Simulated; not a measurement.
# Bi2Te2PbS2 (R-3m): bands and screening cutoff converge together, part 2 of 2

Aim: vary empty bands and screening cutoff apart and together in G0W0 on Bi2Te2PbS2 (R-3m).

G0W0 on PBE, plane waves, PAW; PAW set soft_1. Known limits of the many-body steps: not at the basis limit; model gap, bands may invert with spin-orbit coupling; no spin-orbit coupling.

So far. Step 6 (170 empty bands, screening to 150 eV): The G0W0 gap on the mesh is 0.540 eV.

**7. 887 empty bands, screening to 150 eV**

The input, input.yaml:

```yaml
crystal:
  lattice:
    - [2.13505, 1.2326716922, 13.4709566667]
    - [-2.13505, 1.2326716922, 13.4709566667]
    - [0.0, -2.4653433845, 13.4709566667]
  atoms:
    - { symbol: Bi, position: [0.58139, 0.58139, 0.58139] }
    - { symbol: Bi, position: [0.41861, 0.41861, 0.41861] }
    - { symbol: Te, position: [0.87066, 0.87066, 0.87066] }
    - { symbol: Te, position: [0.12934, 0.12934, 0.12934] }
    - { symbol: Pb, position: [0.0, 0.0, 0.0] }
    - { symbol: S, position: [0.29134, 0.29134, 0.29134] }
    - { symbol: S, position: [0.70866, 0.70866, 0.70866] }
kpoints:
  mp_grid: { grid: [4, 4, 4] }
hamiltonian:
  xc: pbe
  pseudopotentials: { kind: paw, paw: { folder: soft_1 } }
scf:
  occupations: { method: fixed }
gw:
  n_empty_bands: 887
  ecut_chi: 150
  qp_bands: [v2, c2]
  qp_kpoints: band_edges
  screening: { model: contour_deformation }
```

The run is started by

```sh
$ dft run input.yaml --threads 2 --pin off --max-ram 92160MiB --backend cuda --events-out ev --progress --plain --runs-dir out --devices 1 --max-vram 13GiB
```

Numbers of over 12 decimals in the logs are rounded to 6 here.

The log of the run:

```text
GPUs: using 1 of 1 available (devices: 1).
[...]
GPU FFT provider: cuFFT
GPU libraries: cuBLAS 13.8.2, cuFFT 12.4.0, cuSOLVER 12.3.4
Crystal: 7 atoms, lattice volume = 212.718 Å³
Basis set: ecut = 420 eV, 4143 PW (Γ)
Bands: 53, of which v1, the nominal top of the filled ones, is band 44 counted from 1 (43 counted from 0)
Symmetry: 12 space group operations
[...]
k-points: 13 of 64
[...]
1    46     10.0520    -9.7046    -3.4196   -13.0426  0.7654     9.9702     9.9704  root
[...]
12    43      7.5963   -15.7764     1.1668   -14.1182  0.7522     7.0715     7.1048  root
    12    44      8.4047   -15.1506    -0.0904   -14.8101  0.7712     7.9755     7.9737  root
    12    45      8.7439    -9.4859    -2.8015   -12.1491  0.7940     8.6049     8.6056  root
    12    46      9.7889    -9.5467    -3.3497   -12.8394  0.7759     9.7318     9.7319  root
[key lines of the parts left out:]
SCF converged after 9 iterations
Free energy (F): -52474.077830 eV
Fermi energy:    8.404687 eV
```

Wall time 2 min (1 × NVIDIA H100 80GB HBM3 (shared by 6 runs) with 2 threads of AMD EPYC 7R13 (Zen 3), shared host); peak memory 3.9 GiB.

The G0W0 gap on the mesh is 0.632 eV.

**8. 1576 empty bands, screening to 220 eV**

Edit input.yaml of step 7 so:

```diff
@@ -21,4 +21,4 @@
 gw:
-  n_empty_bands: 887
-  ecut_chi: 150
+  n_empty_bands: 1576
+  ecut_chi: 220
   qp_bands: [v2, c2]
```

The log of the run:

```text
GPUs: using 1 of 1 available (devices: 1).
[...]
GPU FFT provider: cuFFT
GPU libraries: cuBLAS 13.8.2, cuFFT 12.4.0, cuSOLVER 12.3.4
Crystal: 7 atoms, lattice volume = 212.718 Å³
Basis set: ecut = 420 eV, 4143 PW (Γ)
Bands: 53, of which v1, the nominal top of the filled ones, is band 44 counted from 1 (43 counted from 0)
Symmetry: 12 space group operations
[...]
k-points: 13 of 64
[...]
1    46     10.0520    -9.7046    -3.4890   -13.0426  0.7655     9.9007     9.9010  root
[...]
12    43      7.5963   -15.7764     1.1037   -14.1182  0.7520     6.9933     7.0418  root
    12    44      8.4047   -15.1506    -0.1684   -14.8101  0.7708     7.8672     7.8957  root
    12    45      8.7439    -9.4859    -2.8684   -12.1491  0.7938     8.5375     8.5388  root
    12    46      9.7889    -9.5467    -3.4096   -12.8394  0.7756     9.6716     9.6719  root
[key lines of the parts left out:]
SCF converged after 9 iterations
Free energy (F): -52474.077830 eV
Fermi energy:    8.404687 eV
```

Run time: 4.3 min. Hardware: 1 × NVIDIA H100 80GB HBM3 (shared by 6 runs) with 2 threads; peak memory 8 GiB; 7.5 min of CPU time.

The G0W0 gap on the mesh is 0.643 eV.

**9. 483 empty bands, screening to 300 eV**

Edit input.yaml of step 8 so:

```diff
@@ -21,4 +21,4 @@
 gw:
-  n_empty_bands: 1576
-  ecut_chi: 220
+  n_empty_bands: 483
+  ecut_chi: 300
   qp_bands: [v2, c2]
```

The log of the run:

```text
GPUs: using 1 of 1 available (devices: 1).
[...]
GPU FFT provider: cuFFT
GPU libraries: cuBLAS 13.8.2, cuFFT 12.4.0, cuSOLVER 12.3.4
Crystal: 7 atoms, lattice volume = 212.718 Å³
Basis set: ecut = 420 eV, 4143 PW (Γ)
Bands: 53, of which v1, the nominal top of the filled ones, is band 44 counted from 1 (43 counted from 0)
Symmetry: 12 space group operations
[...]
k-points: 13 of 64
[...]
11    46     10.1901    -9.4808    -3.3647   -12.9168  0.7806    10.2612    10.2614  root
    12    43      7.5963   -15.7764     1.2323   -14.1182  0.7523     7.1774     7.1704  root
    12    44      8.4047   -15.1506    -0.0305   -14.8101  0.7712     8.1042     8.0337  root ?
    12    45      8.7439    -9.4859    -2.7021   -12.1491  0.7940     8.7050     8.7051  root
    12    46      9.7889    -9.5467    -3.2383   -12.8394  0.7760     9.8432     9.8433  root
[key lines of the parts left out:]
SCF converged after 9 iterations
Free energy (F): -52474.077830 eV
Fermi energy:    8.404687 eV
```

The job ended after 2.5 min (1 × NVIDIA H100 80GB HBM3 (shared by 6 runs) with 2 threads; peak memory 14 GiB).

The G0W0 gap on the mesh is 0.671 eV.

**10. The grid**

Start PBE, 4×4×4 mesh. Times are wall times on 1 × NVIDIA H100 80GB HBM3 (shared by 6 runs) with 2 threads of AMD EPYC 7R13 (Zen 3), shared host, good to a factor of about two.

```
cutoff (eV)  plane waves at q = 0  bands summed  gap (eV)  Σc valence (eV)  Σc conduction (eV)     time
         50                   189           214     0.530             0.51               -2.30     31 s
         50                   189           931     0.470             0.26               -2.62  3.3 min
        100                   483           527     0.579             0.08               -2.68     80 s
        100                   483          2553     0.631            -0.08               -2.79  8.5 min
        150                   897           214     0.540             0.42               -2.39     64 s
        150                   897           931     0.632            -0.09               -2.80    2 min
        220                  1569          1620     0.643            -0.17               -2.87  4.3 min
        300                  2487           527     0.671            -0.03               -2.70  2.5 min
```

**11. Summary of results**

* 214 bands, 50 eV: 0.530 eV
* 931 bands, 50 eV: 0.470 eV
* 527 bands, 100 eV: 0.579 eV
* 2553 bands, 100 eV: 0.631 eV
* 214 bands, 150 eV: 0.540 eV
* 931 bands, 150 eV: 0.632 eV
* 1620 bands, 220 eV: 0.643 eV
* 527 bands, 300 eV: 0.671 eV
* estimated limit along the diagonal: 0.66 eV
* mesh and start: 4×4×4, PBE

What this shows: At 50 eV, going from 214 to 931 bands moves the gap by −0.06 eV. At 100 eV, going from 527 to 2553 bands moves the gap by +0.05 eV. At 150 eV, going from 214 to 931 bands moves the gap by +0.09 eV. At 214 bands, raising the cutoff from 50 to 150 eV moves it by +0.01 eV. At 931 bands, raising the cutoff from 50 to 150 eV moves it by +0.16 eV. At 527 bands, raising the cutoff from 100 to 300 eV moves it by +0.09 eV. Along the diagonal, where both rise together, the two highest rungs point to 0.66 eV. Gaps are over the mesh's points; an edge off the mesh would be missed. A low cutoff hides what high bands add, so a band series at one cutoff can look settled before the gap is. Where an edge is built on 6p states of lead, bismuth or thallium, scalar-relativistic gaps usually stand too wide, by a few tenths to over one eV. With atoms this heavy and so narrow a gap, spin-orbit coupling can invert the bands. These scalar-relativistic gaps are then model values, not to be set against experiment, and a spin-orbit change taken from DFT can't simply be added. The program marks a band-edge row as in doubt, so the gap is less sure than its digits.

[Paths, hosts, dates, memory and timing lines, banners, echoed tables and standing remarks are left out of the program output.]

[Logs are printed without paths, hosts, clocks, repeated set-up lines and the standing remarks that a program may print on its own settings, such as how far it seeks lower states.]

[Runs of the session that timed out or met a known fault of the program may be left out.]

[Cells called generated may have been cut or substituted from an entry of the Crystallography Open Database or the Materials Project.]

[Hosts, paths, dates, database ids (printed as entryN), source tags and the programs' standing remarks are cut or masked in the printed files.]
